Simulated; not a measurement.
**Pulling apart: apex to apex contact, between Pd (111) faces with pyramids**

When does the contact break, and what does it conduct before?

The experiment to be reproduced. The histogram of clean palladium break junctions peaks at about 1.8 G0 for a one-atom contact (Csonka et al., Phys. Rev. Lett. (2004), arXiv:cond-mat/0404538).

Calculated with an electronic-structure code; DFT PBE, plane waves, PAW; relaxation of a junction, electrodes held but for their tips, in the first sound run; inputs show where later runs differ.

### 1. The starting structure

The cell holds 62 atoms: 62 Pd. Cell: a = 8.358 Å, b = 8.358 Å, c = 22.662 Å, α = 90.0°, β = 90.0°, γ = 60.0°. Electrodes: Pd (111) 3x3 face with a four-atom pyramid; the apex atoms were set 2.507 Å apart. Regions: lower lead, 31 atoms (31 Pd); upper lead, 31 atoms (31 Pd). The structure is stacked along c, and the current runs across the ab planes.

### 2. Relaxing the junction, displacement 0 Å

The electrodes' tips relax, while 54 atoms stay at the lead's spacing, so that the ends still repeat as a lead.

Contents of input.yaml:

```yaml
crystal:
  lattice:
    - [8.3580021536, 0.0, 0.0]
    - [4.1790010768, 7.2382421899, 0.0]
    - [0.0, 0.0, 22.6617747831]
  atoms:
    - { symbol: Pd, position: [0.722222222, 0.722222222, 0.0] }
    - { symbol: Pd, position: [0.722222222, 0.055555556, 0.0] }
    - { symbol: Pd, position: [0.722222222, 0.388888889, 0.0] }
    - { symbol: Pd, position: [0.055555556, 0.722222222, 0.0] }
    - { symbol: Pd, position: [0.055555556, 0.055555556, 0.0] }
    - { symbol: Pd, position: [0.055555556, 0.388888889, 0.0] }
    - { symbol: Pd, position: [0.388888889, 0.722222222, 0.0] }
    - { symbol: Pd, position: [0.388888889, 0.055555556, 0.0] }
    - { symbol: Pd, position: [0.388888889, 0.388888889, 0.0] }
    - { symbol: Pd, position: [0.833333333, 0.833333333, 0.100378725] }
    - { symbol: Pd, position: [0.833333333, 0.166666667, 0.100378725] }
    - { symbol: Pd, position: [0.833333333, 0.5, 0.100378725] }
    - { symbol: Pd, position: [0.166666667, 0.833333333, 0.100378725] }
    - { symbol: Pd, position: [0.166666667, 0.166666667, 0.100378725] }
    - { symbol: Pd, position: [0.166666667, 0.5, 0.100378725] }
    - { symbol: Pd, position: [0.5, 0.833333333, 0.100378725] }
    - { symbol: Pd, position: [0.5, 0.166666667, 0.100378725] }
    - { symbol: Pd, position: [0.5, 0.5, 0.100378725] }
    - { symbol: Pd, position: [0.944444444, 0.944444444, 0.20075745] }
    - { symbol: Pd, position: [0.944444444, 0.277777778, 0.20075745] }
    - { symbol: Pd, position: [0.944444444, 0.611111111, 0.20075745] }
    - { symbol: Pd, position: [0.277777778, 0.944444444, 0.20075745] }
    - { symbol: Pd, position: [0.277777778, 0.277777778, 0.20075745] }
    - { symbol: Pd, position: [0.277777778, 0.611111111, 0.20075745] }
    - { symbol: Pd, position: [0.611111111, 0.944444444, 0.20075745] }
    - { symbol: Pd, position: [0.611111111, 0.277777778, 0.20075745] }
    - { symbol: Pd, position: [0.611111111, 0.611111111, 0.20075745] }
    - { symbol: Pd, position: [0.388888889, 0.388888889, 0.301136175] }
    - { symbol: Pd, position: [0.722222222, 0.388888889, 0.301136175] }
    - { symbol: Pd, position: [0.388888889, 0.722222222, 0.301136175] }
    - { symbol: Pd, position: [0.5, 0.5, 0.39448839] }
    - { symbol: Pd, position: [0.5, 0.5, 0.505132885] }
    - { symbol: Pd, position: [0.611111111, 0.611111111, 0.5984851] }
    - { symbol: Pd, position: [0.277777778, 0.611111111, 0.5984851] }
    - { symbol: Pd, position: [0.611111111, 0.277777778, 0.5984851] }
    - { symbol: Pd, position: [0.388888889, 0.388888889, 0.698863825] }
    - { symbol: Pd, position: [0.388888889, 0.722222222, 0.698863825] }
    - { symbol: Pd, position: [0.388888889, 0.055555556, 0.698863825] }
    - { symbol: Pd, position: [0.722222222, 0.388888889, 0.698863825] }
    - { symbol: Pd, position: [0.722222222, 0.722222222, 0.698863825] }
    - { symbol: Pd, position: [0.722222222, 0.055555556, 0.698863825] }
    - { symbol: Pd, position: [0.055555556, 0.388888889, 0.698863825] }
    - { symbol: Pd, position: [0.055555556, 0.722222222, 0.698863825] }
    - { symbol: Pd, position: [0.055555556, 0.055555556, 0.698863825] }
    - { symbol: Pd, position: [0.5, 0.5, 0.79924255] }
    - { symbol: Pd, position: [0.5, 0.833333333, 0.79924255] }
    - { symbol: Pd, position: [0.5, 0.166666667, 0.79924255] }
    - { symbol: Pd, position: [0.833333333, 0.5, 0.79924255] }
    - { symbol: Pd, position: [0.833333333, 0.833333333, 0.79924255] }
    - { symbol: Pd, position: [0.833333333, 0.166666667, 0.79924255] }
    - { symbol: Pd, position: [0.166666667, 0.5, 0.79924255] }
    - { symbol: Pd, position: [0.166666667, 0.833333333, 0.79924255] }
    - { symbol: Pd, position: [0.166666667, 0.166666667, 0.79924255] }
    - { symbol: Pd, position: [0.611111111, 0.611111111, 0.899621275] }
    - { symbol: Pd, position: [0.611111111, 0.944444444, 0.899621275] }
    - { symbol: Pd, position: [0.611111111, 0.277777778, 0.899621275] }
    - { symbol: Pd, position: [0.944444444, 0.611111111, 0.899621275] }
    - { symbol: Pd, position: [0.944444444, 0.944444444, 0.899621275] }
    - { symbol: Pd, position: [0.944444444, 0.277777778, 0.899621275] }
    - { symbol: Pd, position: [0.277777778, 0.611111111, 0.899621275] }
    - { symbol: Pd, position: [0.277777778, 0.944444444, 0.899621275] }
    - { symbol: Pd, position: [0.277777778, 0.277777778, 0.899621275] }
kpoints:
  mp_grid: { grid: [2, 2, 1] }
scf:
  occupations: { method: fermi_dirac, width: 0.1 }
hamiltonian:
  xc: pbe
relax:
  constraints:
    - { sites: [0, 1, 2, 3, 4, 5, 6, 7, 8, 9, 10, 11, 12, 13, 14, 15, 16, 17, 18, 19, 20, 21, 22, 23, 24, 25, 26, 35, 36, 37, 38, 39, 40, 41, 42, 43, 44, 45, 46, 47, 48, 49, 50, 51, 52, 53, 54, 55, 56, 57, 58, 59, 60, 61] }
  f_tol: 0.05
  max_steps: 45
```

Launch:

```bash
dft run input.yaml --threads 16 --pin off --max-ram 61440MiB --backend cuda --events-out ev --progress --plain --runs-dir out --max-vram 78GiB
```

Numbers of over 12 decimals in the logs are rounded to 6 here.

What it wrote:

```text
Engine: dft, aarch64-unknown-linux-gnu
Pseudopotentials: kind: paw
Pseudopotential: Pd, paw, valence charge 18, recommended cutoff 420 eV (normal), Pd.paw
Functional definition: PBE
  parameter kappa = 0.804
  parameter beta = 0.066725
  exchange = pbe_x(kappa = kappa, mu = beta*pi^2/3)
  correlation = pbe_c(beta = beta)
[...]
Crystal: 62 atoms, lattice volume = 1370.975 Å³
Basis set: ecut = 420 eV, 26643 PW (Γ), exchange–correlation on 120×120×320 points (8 copies of the dense FFT grid, shifted against one another)
Bands: 670, of which v1, the nominal top of the filled ones, is band 558 counted from 1 (557 counted from 0)
Symmetry: 12 space group operations
Space group: P-3m1 (ITA 164), of the structure as read, at distance tolerance 1.1e-4 Å
k-points: 2 of 4
Non-local potential: Pd, projectors of the file, l = 0: 2, l = 1: 2, l = 2: 2, l = 3: 1
PAW form: soft (Blöchl's): semilocal exchange-correlation on the pseudo side does not see the compensation charge
PAW one-centre angular grid: Pd, 590 points (default); XC on 64 Gauss nodes
Initial density: superposition of atomic densities (neutral atoms: chi_scale 0, normalization atom), corrected by the library's trained network
Initial wavefunctions: pseudopotential atomic-orbital guess
[...]
Functional: x = pbe(κ = 0.804, μ = 0.219515), c = pbe(β = 0.066725)
SCF iter   1: F=—  HF=-432303.212675 eV  |F-HF|=—  |Δ(HF+E_count)|=         —  Δρ=1.77e-2  dr2=6.74e1  ethr=1.77e-3  ⟨swp⟩=6.0  Hψ=4542  notcnv=0  defer=120
preconditioner: auto → LDOS  [metal: Δε(μ)=0.022 eV  Ē_g=7.169 eV  σ=0.100 eV  W_gap=0.05  n_scr=426 (ndim 8)  ℏωp=25.0 eV  f_vac=0.266  D(μ)=129.37/eV (n_scr^D=1660)  β→1.0]
SCF iter   2: F=—  HF=-432302.702287 eV  |F-HF|=—  |Δ(HF+E_count)|=   5.10e-1  Δρ=4.47e-3  dr2=1.01e0  ethr=1.77e-3  ⟨swp⟩=2.0  Hψ=1563  notcnv=0  defer=131
[...]
SCF iter   9: F=-432302.730879 eV  HF=-432302.730885 eV  |F-HF|=6.62e-6  |Δ(HF+E_count)|=   2.55e-6  Δρ=1.40e-5  dr2=7.28e-6  ethr=5.60e-9  ⟨swp⟩=3.0  Hψ=3099  notcnv=0
SCF 1 converged in 9 iterations: F = -432302.730879 eV  dr2 = 7.28e-6
  greatest PAW one-centre occupation: 0.999 electrons in one spin orbital (limit 2), on the Pd atom at site 32 (counted from 0), in its partial waves of l = 0
relax step   1: F+E_penalty+E_count = -432302.73087867 eV  Δ(F+E_penalty+E_count) = +0.000e0 eV  max|allowed force component| = 4.506e-1 eV/Å  Δτ_max = 0.0000 Å  (9 SCF iters, dr2 threshold 6.25e-5 eV, accepted)
[...]
iter 1 solved again at ethr=1.40e-3 eV; its pass at ethr=3.10e-3 eV (dr2=1.56e1 eV) is discarded
SCF iter   1: F=—  HF=-432303.065605 eV  |F-HF|=—  |Δ(HF+E_count)|=         —  Δρ=1.37e-2  dr2=1.40e1  ethr=1.40e-3  ⟨swp⟩=1.0  Hψ=4546  notcnv=0  defer=139
preconditioner: auto → LDOS  [metal: Δε(μ)=0.006 eV  Ē_g=7.269 eV  σ=0.100 eV  W_gap=0.02  n_scr=426 (ndim 8)  ℏωp=25.0 eV  f_vac=0.270  D(μ)=135.05/eV (n_scr^D=1746)  β→1.0]
SCF iter   2: F=—  HF=-432302.876808 eV  |F-HF|=—  |Δ(HF+E_count)|=   1.89e-1  Δρ=4.78e-3  dr2=8.00e-1  ethr=1.25e-3  ⟨swp⟩=2.0  Hψ=1241  notcnv=0  defer=139
[...]
SCF iter  10: F=-432302.824762 eV  HF=-432302.824767 eV  |F-HF|=4.66e-6  |Δ(HF+E_count)|=   2.11e-6  Δρ=1.43e-5  dr2=4.99e-6  ethr=1.14e-9  ⟨swp⟩=3.5  Hψ=3155  notcnv=0
SCF 2 converged in 10 iterations: F = -432302.824762 eV  dr2 = 4.99e-6
  greatest PAW one-centre occupation: 0.999 electrons in one spin orbital (limit 2), on the Pd atom at site 33 (counted from 0), in its partial waves of l = 0
relax step   2: F+E_penalty+E_count = -432302.82476206 eV  Δ(F+E_penalty+E_count) = -9.388e-2 eV  max|allowed force component| = 3.421e-1 eV/Å  Δτ_max = 0.1277 Å  (10 SCF iters, dr2 threshold 1.27e-5 eV, accepted)
[...]
SCF iter   1: F=—  HF=-432302.876041 eV  |F-HF|=—  |Δ(HF+E_count)|=         —  Δρ=3.51e-3  dr2=8.25e-1  ethr=1.22e-3  ⟨swp⟩=3.5  Hψ=1739  notcnv=0  defer=139
[...]
SCF iter   8: F=-432302.876623 eV  HF=-432302.876628 eV  |F-HF|=5.39e-6  |Δ(HF+E_count)|=   2.20e-6  Δρ=1.38e-5  dr2=5.85e-6  ethr=6.55e-10  ⟨swp⟩=4.0  Hψ=3815  notcnv=0
SCF 3 converged in 8 iterations: F = -432302.876623 eV  dr2 = 5.85e-6
[...]
relax step   3: F+E_penalty+E_count = -432302.87662308 eV  Δ(F+E_penalty+E_count) = -5.186e-2 eV  max|allowed force component| = 8.149e-2 eV/Å  Δτ_max = 0.0410 Å  (8 SCF iters, dr2 threshold 7.31e-6 eV, accepted)
[...]
SCF 4 converged in 9 iterations: F = -432302.878314 eV  dr2 = 4.79e-8
[...]
relax step   4: F+E_penalty+E_count = -432302.87831434 eV  Δ(F+E_penalty+E_count) = -1.691e-3 eV  max|allowed force component| = 3.250e-2 eV/Å  Δτ_max = 0.0072 Å  (9 SCF iters, accepted)
SCF converged after 9 iterations
[...]
atoms:
    - { symbol: Pd, position: [0.722222, 0.722222, 0.0] }
    - { symbol: Pd, position: [0.722222, 0.055556, 0.0] }
    - { symbol: Pd, position: [0.722222, 0.388889, 0.0] }
    - { symbol: Pd, position: [0.055556, 0.722222, 0.0] }
    - { symbol: Pd, position: [0.055556, 0.055556, 0.0] }
    - { symbol: Pd, position: [0.055556, 0.388889, 0.0] }
    - { symbol: Pd, position: [0.388889, 0.722222, 0.0] }
    - { symbol: Pd, position: [0.388889, 0.055556, 0.0] }
    - { symbol: Pd, position: [0.388888889, 0.388889, 0.0] }
    - { symbol: Pd, position: [0.833333, 0.833333, 0.100379] }
    - { symbol: Pd, position: [0.833333, 0.166667, 0.100379] }
    - { symbol: Pd, position: [0.833333, 0.5, 0.100379] }
    - { symbol: Pd, position: [0.166667, 0.833333, 0.100379] }
    - { symbol: Pd, position: [0.166667, 0.166667, 0.100379] }
    - { symbol: Pd, position: [0.166667, 0.5, 0.100379] }
    - { symbol: Pd, position: [0.5, 0.833333, 0.100379] }
    - { symbol: Pd, position: [0.500000, 0.166667, 0.100379] }
    - { symbol: Pd, position: [0.5, 0.5, 0.100379] }
    - { symbol: Pd, position: [0.944444, 0.944444, 0.200757] }
    - { symbol: Pd, position: [0.944444, 0.277778, 0.200757] }
    - { symbol: Pd, position: [0.944444, 0.611111, 0.200757] }
    - { symbol: Pd, position: [0.277778, 0.944444, 0.200757] }
    - { symbol: Pd, position: [0.277778, 0.277778, 0.200757] }
    - { symbol: Pd, position: [0.277777778, 0.611111, 0.200757] }
    - { symbol: Pd, position: [0.611111, 0.944444, 0.200757] }
    - { symbol: Pd, position: [0.611111111, 0.277778, 0.200757] }
    - { symbol: Pd, position: [0.611111111, 0.611111, 0.200757] }
    - { symbol: Pd, position: [0.390409, 0.390409, 0.297478] }
    - { symbol: Pd, position: [0.719182, 0.390409, 0.297478] }
    - { symbol: Pd, position: [0.390409, 0.719182, 0.297478] }
    - { symbol: Pd, position: [0.5, 0.5, 0.392010] }
    - { symbol: Pd, position: [0.5, 0.5, 0.507611] }
    - { symbol: Pd, position: [0.609591, 0.609591, 0.602143] }
    - { symbol: Pd, position: [0.280818, 0.609591, 0.602143] }
    - { symbol: Pd, position: [0.609591, 0.280818, 0.602143] }
    - { symbol: Pd, position: [0.388888889, 0.388889, 0.698864] }
    - { symbol: Pd, position: [0.388889, 0.722222, 0.698864] }
    - { symbol: Pd, position: [0.388889, 0.055556, 0.698864] }
    - { symbol: Pd, position: [0.722222, 0.388889, 0.698864] }
    - { symbol: Pd, position: [0.722222, 0.722222, 0.698864] }
[...]
- { symbol: Pd, position: [0.166667, 0.5, 0.799243] }
    - { symbol: Pd, position: [0.166667, 0.833333, 0.799243] }
    - { symbol: Pd, position: [0.166667, 0.166667, 0.799243] }
    - { symbol: Pd, position: [0.611111111, 0.611111, 0.899621275] }
    - { symbol: Pd, position: [0.611111, 0.944444, 0.899621275] }
    - { symbol: Pd, position: [0.611111111, 0.277778, 0.899621275] }
    - { symbol: Pd, position: [0.944444, 0.611111, 0.899621275] }
    - { symbol: Pd, position: [0.944444, 0.944444, 0.899621275] }
    - { symbol: Pd, position: [0.944444, 0.277778, 0.899621275] }
    - { symbol: Pd, position: [0.277777778, 0.611111, 0.899621275] }
    - { symbol: Pd, position: [0.277778, 0.944444, 0.899621275] }
    - { symbol: Pd, position: [0.277778, 0.277778, 0.899621275] }
```

Elapsed: 3.5 s, on 1 × NVIDIA GB200 with 16 threads of Arm Neoverse V2, shared host; peak memory 1.6 GiB; 8.4 s of CPU time.

The steps of the relaxation:

```csv
step,energy less that of the first step (eV),largest force component (eV/Å)
1,0.0000,0.4506
2,-0.0939,0.3421
3,-0.1457,0.0815
4,-0.1474,0.0325
```

Forces are held to the 12 operations that the run works with; a distortion that breaks them can't arise in this run.

The atoms that moved most (Å):

```csv
atom,dx,dy,dz,length
Pd35,0.000,0.022,0.083,0.086
Pd34,0.019,-0.011,0.083,0.086
Pd33,-0.019,-0.011,0.083,0.086
Pd29,-0.019,0.011,-0.083,0.086
Pd28,0.019,0.011,-0.083,0.086
Pd30,0.000,-0.022,-0.083,0.086
Pd32,0.000,0.000,0.056,0.056
Pd31,0.000,0.000,-0.056,0.056
```

This step gave:

```
energy at zero smearing : -432300.7604 eV
```

The largest force component on a free atom ends at 0.032 eV/Å, under the limit of 0.05. The apex atoms end 2.62 Å apart.

(Continued in part 2 of 7.)

[Logs are printed without paths, hosts, clocks, repeated set-up lines and the standing remarks that a program may print on its own settings, such as how far it seeks lower states.]

[Hosts, paths, dates, database ids (printed as entryN), source tags and the programs' standing remarks are cut or masked in the printed files.]
